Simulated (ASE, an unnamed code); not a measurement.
## Finding the fault: void in InAgP2S6 (60 atoms)

Program: the unnamed code. The cell: 6 In, 6 Ag, 12 P and 36 S.

input.yaml reads:

```yaml
crystal:
  lattice:
    - [9.8912, 0.0, 0.0]
    - [-4.9456, 8.566032, 0.0]
    - [0.0, 0.0, 10.3656]
  atoms:
    - { symbol: In, position: [0.00366, 0.00027, 0.24892] }
    - { symbol: In, position: [0.0009, 0.00035, 0.75061] }
    - { symbol: Ag, position: [0.33583, 0.16706, 0.25106] }
    - { symbol: Ag, position: [0.15939, 0.3291, 0.75042] }
    - { symbol: P, position: [0.16798, 0.33368, 0.16432] }
    - { symbol: P, position: [0.1691, 0.33721, 0.33654] }
    - { symbol: P, position: [0.33426, 0.16615, 0.83701] }
    - { symbol: S, position: [0.15911, 0.17295, 0.12297] }
    - { symbol: S, position: [0.3299, 0.48862, 0.11903] }
    - { symbol: S, position: [0.0145, 0.34379, 0.11866] }
    - { symbol: S, position: [0.0129, 0.16998, 0.37978] }
    - { symbol: S, position: [0.34268, 0.32845, 0.87993] }
    - { symbol: S, position: [0.17229, 0.01424, 0.87914] }
    - { symbol: S, position: [0.48801, 0.15877, 0.8808] }
    - { symbol: S, position: [0.34355, 0.01485, 0.62011] }
    - { symbol: In, position: [0.00293, 0.50148, 0.2496] }
    - { symbol: In, position: [0.00083, 0.50236, 0.74877] }
    - { symbol: Ag, position: [0.33632, 0.6707, 0.25477] }
    [... 36 atom lines left out ...]
    - { symbol: S, position: [0.51118, 0.84033, 0.1201] }
    - { symbol: S, position: [0.65499, 0.98705, 0.37741] }
    - { symbol: S, position: [0.83875, 0.82555, 0.88067] }
    - { symbol: S, position: [0.6716, 0.51174, 0.87861] }
    - { symbol: S, position: [0.98345, 0.65307, 0.88167] }
    - { symbol: S, position: [0.98716, 0.8302, 0.61846] }
kpoints:
  mp_grid: { grid: [1, 1, 1] }
hamiltonian:
  xc: pbe
scf:
  occupations: { method: fermi_dirac, width: 0.025 }
  max_iter: 75
output:
  forces: true
```

On the command line:

```
$ dft run input.yaml --threads 4 --pin off --max-ram 8192MiB --backend cpu --events-out ev --progress --plain --runs-dir out
```

Numbers of over 12 decimals in the logs are rounded to 6 here.

What it wrote:

```text
Engine: dft, aarch64-unknown-linux-gnu
Pseudopotentials: kind: paw
Pseudopotential: In, paw, valence charge 13, recommended cutoff 420 eV (normal), In.paw
Pseudopotential: Ag, paw, valence charge 19, recommended cutoff 420 eV (normal), Ag.paw
Pseudopotential: P, paw, valence charge 5, recommended cutoff 420 eV (normal), P.paw
Pseudopotential: S, paw, valence charge 6, recommended cutoff 420 eV (normal), S.paw
[... 5 lines on functional and potentials left out ...]
Crystal: 60 atoms, lattice volume = 878.260 Å³
Basis set: ecut = 420 eV, 17147 PW (Γ), exchange–correlation on 144×144×144 points (8 copies of the dense FFT grid, shifted against one another)
Bands: 294, of which v1, the nominal top of the filled ones, is band 234 counted from 1 (233 counted from 0)
Symmetry: 1 space group operations
Space group: P1 (ITA 1), of the structure as read, at distance tolerance 9.6e-5 Å
k-points: 1
[... 9 lines on functional and potentials left out ...]
Initial density: superposition of atomic densities (neutral atoms: chi_scale 0, normalization atom), corrected by the library's trained network
Initial wavefunctions: pseudopotential atomic-orbital guess
Functional: x = pbe(κ = 0.804, μ = 0.219515), c = pbe(β = 0.066725)
SCF iter   1: F=—  HF=-120472.591260 eV  |F-HF|=—  |Δ(HF+E_count)|=         —  Δρ=1.45e-2  dr2=5.96e0  ethr=1.77e-3  ⟨swp⟩=9.0  Hψ=1663  notcnv=0  defer=41
preconditioner: auto → LDOS  [insulator: Δε(μ)=0.122 eV  Ē_g=13.147 eV  σ=0.025 eV  W_gap=0.84  n_scr=212 (ndim 8)  ℏωp=25.7 eV  f_vac=0.100  D(μ)=12.66/eV (n_scr^D=70)  ε∞_Penn≈4.8  β→1.0]
SCF iter   2: F=—  HF=-120472.328906 eV  |F-HF|=—  |Δ(HF+E_count)|=   2.62e-1  Δρ=1.47e-2  dr2=6.72e0  ethr=1.27e-3  ⟨swp⟩=3.0  Hψ=500  notcnv=0  defer=50
SCF iter   3: F=—  HF=-120471.602511 eV  |F-HF|=—  |Δ(HF+E_count)|=   7.26e-1  Δρ=3.32e-3  dr2=3.28e-1  ethr=1.27e-3  ⟨swp⟩=3.0  Hψ=391  notcnv=0  defer=50
SCF iter   4: F=—  HF=-120471.573888 eV  |F-HF|=—  |Δ(HF+E_count)|=   2.86e-2  Δρ=1.83e-3  dr2=8.13e-2  ethr=7.00e-5  ⟨swp⟩=3.0  Hψ=426  notcnv=0  defer=50
SCF iter   5: F=—  HF=-120471.565825 eV  |F-HF|=—  |Δ(HF+E_count)|=   8.06e-3  Δρ=1.25e-3  dr2=4.14e-2  ethr=1.74e-5  ⟨swp⟩=2.0  Hψ=310  notcnv=0  defer=50
SCF iter   6: F=—  HF=-120471.561181 eV  |F-HF|=—  |Δ(HF+E_count)|=   4.64e-3  Δρ=7.85e-4  dr2=1.42e-2  ethr=8.85e-6  ⟨swp⟩=2.0  Hψ=308  notcnv=0  defer=50
SCF iter   7: F=—  HF=-120471.559839 eV  |F-HF|=—  |Δ(HF+E_count)|=   1.34e-3  Δρ=4.27e-4  dr2=4.01e-3  ethr=3.04e-6  ⟨swp⟩=3.0  Hψ=501  notcnv=0  defer=50
SCF iter   8: F=—  HF=-120471.559413 eV  |F-HF|=—  |Δ(HF+E_count)|=   4.26e-4  Δρ=2.77e-4  dr2=1.65e-3  ethr=8.56e-7  ⟨swp⟩=2.0  Hψ=384  notcnv=0  defer=50
SCF iter   9: F=—  HF=-120471.559219 eV  |F-HF|=—  |Δ(HF+E_count)|=   1.94e-4  Δρ=1.85e-4  dr2=7.10e-4  ethr=3.52e-7  ⟨swp⟩=2.0  Hψ=386  notcnv=0  defer=50
SCF iter  10: F=—  HF=-120471.558504 eV  |F-HF|=—  |Δ(HF+E_count)|=   7.14e-4  Δρ=1.14e-4  dr2=2.74e-4  ethr=1.52e-7  ⟨swp⟩=2.0  Hψ=403  notcnv=0  defer=50
SCF iter  11: F=—  HF=-120471.558475 eV  |F-HF|=—  |Δ(HF+E_count)|=   2.96e-5  Δρ=7.86e-5  dr2=1.26e-4  ethr=5.85e-8  ⟨swp⟩=2.0  Hψ=444  notcnv=0  defer=50
SCF iter  12: F=—  HF=-120471.558460 eV  |F-HF|=—  |Δ(HF+E_count)|=   1.47e-5  Δρ=5.14e-5  dr2=5.55e-5  ethr=2.69e-8  ⟨swp⟩=2.0  Hψ=347  notcnv=0  defer=50
SCF iter  13: F=—  HF=-120471.558451 eV  |F-HF|=—  |Δ(HF+E_count)|=   9.35e-6  Δρ=2.90e-5  dr2=1.64e-5  ethr=1.19e-8  ⟨swp⟩=3.0  Hψ=526  notcnv=0  defer=50
SCF iter  14: F=—  HF=-120471.558449 eV  |F-HF|=—  |Δ(HF+E_count)|=   1.48e-6  Δρ=1.87e-5  dr2=6.56e-6  ethr=3.51e-9  ⟨swp⟩=3.0  Hψ=397  notcnv=0  defer=50
SCF iter  15: F=—  HF=-120471.558448 eV  |F-HF|=—  |Δ(HF+E_count)|=   8.40e-7  Δρ=1.17e-5  dr2=2.48e-6  ethr=1.40e-9  ⟨swp⟩=2.0  Hψ=388  notcnv=0  defer=50
SCF iter  16: F=—  HF=-120471.558448 eV  |F-HF|=—  |Δ(HF+E_count)|=   2.73e-7  Δρ=7.56e-6  dr2=9.85e-7  ethr=5.30e-10  ⟨swp⟩=2.0  Hψ=455  notcnv=0  defer=50
SCF iter  17: F=-120471.558447 eV  HF=-120471.558448 eV  |F-HF|=4.61e-7  |Δ(HF+E_count)|=   6.15e-8  Δρ=5.37e-6  dr2=5.40e-7  ethr=1.88e-10  ⟨swp⟩=4.0  Hψ=886  notcnv=0
SCF 1 converged in 17 iterations: F = -120471.558447 eV  dr2 = 5.40e-7
[...]
SCF converged after 17 iterations
Free energy (F): -120471.558447 eV
Harris-Foulkes:  -120471.558448 eV  (|F-HF|=4.61e-7)
Internal energy: -120471.479263 eV  (E = F + TS)
E sigma→0 (E₀):  -120471.518855 eV
Entropy (-TS):   -0.079184 eV (-1.320 meV/atom)
Fermi energy:    12.808266 eV
--- Per-component energies (eV) ---
  E_band       = -1203.262382
  E_kinetic    = 10318.410204
  E_local      = -48717.272025  (includes V_loc(G=0)·N_el)
  E_nonlocal   = 4283.604401
  E_hartree    = 21912.979942
  E_xc         = -6963.688290
  E_vxc        = -6312.005614  (∫ρ·V_xc dr)
  E_paw        = -76844.206089  (= ΣΔE_a)
  E_vpaw       = -4601.972615  (= ΣTr[D̂ρ^β])
  E_aug_tail   = 0.002177  (compensation charges beyond the density's cutoff)
  E_ewald      = -24461.309583
  E_smearing   = -0.079184  (= −TS)
  E_closure    = -0.000000  (closes the sum)
  Σ components = -120471.558447   (vs F -120471.558447, Δ=0.00e0)
--- Forces (eV/Å), atoms counted from 1 ---
  atom   1  In    -4.51541412    -4.67557493     5.16952777
  atom   2  In     0.98438626     2.37599847    -5.74800093
  atom   3  Ag     1.54860150     3.15908484     4.68205750
  atom   4  Ag     5.14447934     1.31555970    -3.62636515
  atom   5  P      0.40533033     4.21342679     5.27024916
  atom   6  P      8.53663357    15.88874656     9.85849134
  atom   7  P      1.67781479     2.20389919   -14.40433842
  atom   8  S     10.37588220   -14.23817739   -14.18049278
  atom   9  S     10.87070862    14.03812950    -6.61890914
  atom  10  S    -15.45095558    -2.67133397   -12.80854843
  atom  11  S     -6.84617709    -9.90198522    12.21173377
  atom  12  S     -6.84183334    17.09914708     4.21247517
  atom  13  S     -6.93854778   -15.48082693    11.91554079
  atom  14  S     16.60010381     4.91374393     9.41365573
[...]
atom  59  S     14.63914980     2.10222706    10.99592614
  atom  60  S     -0.05976851    -5.69835564    -5.84410034
  max |Σ_I F_I| component: 1.68e-4 eV/Å
```

Run time: 13 s. Hardware: 4 threads of Arm Neoverse V2, shared host; peak memory 1.1 GiB; 47 s of CPU time.

The column dr2 measures how far the density is from self-consistency, as an energy; F and HF (Harris–Foulkes) agree once it is small.

Against a sound run (Kohn-Sham DFT, PBE, PAW (set soft_2), plane waves):

* r.m.s. difference of force components: 9506 meV/Å
* longest difference of force vectors: 26180 meV/Å
* force difference over r.m.s. force: 1519 %

**Question.** What is wrong with this input, and how is it mended?

A lattice far too small: crystal.lattice = [[9.8912, 0.0, 0.0], [-4.9456, 8.566032, 0.0], [0.0, 0.0, 10.3656]].

The fix is to restore the lattice.

The run converged all the same, so the exit status doesn't show the fault.

[Logs are printed without paths, hosts, clocks, repeated set-up lines and the standing remarks that a program may print on its own settings, such as how far it seeks lower states.]

[Hosts, paths, dates, database ids (printed as entryN), source tags and the programs' standing remarks are cut or masked in the printed files.]
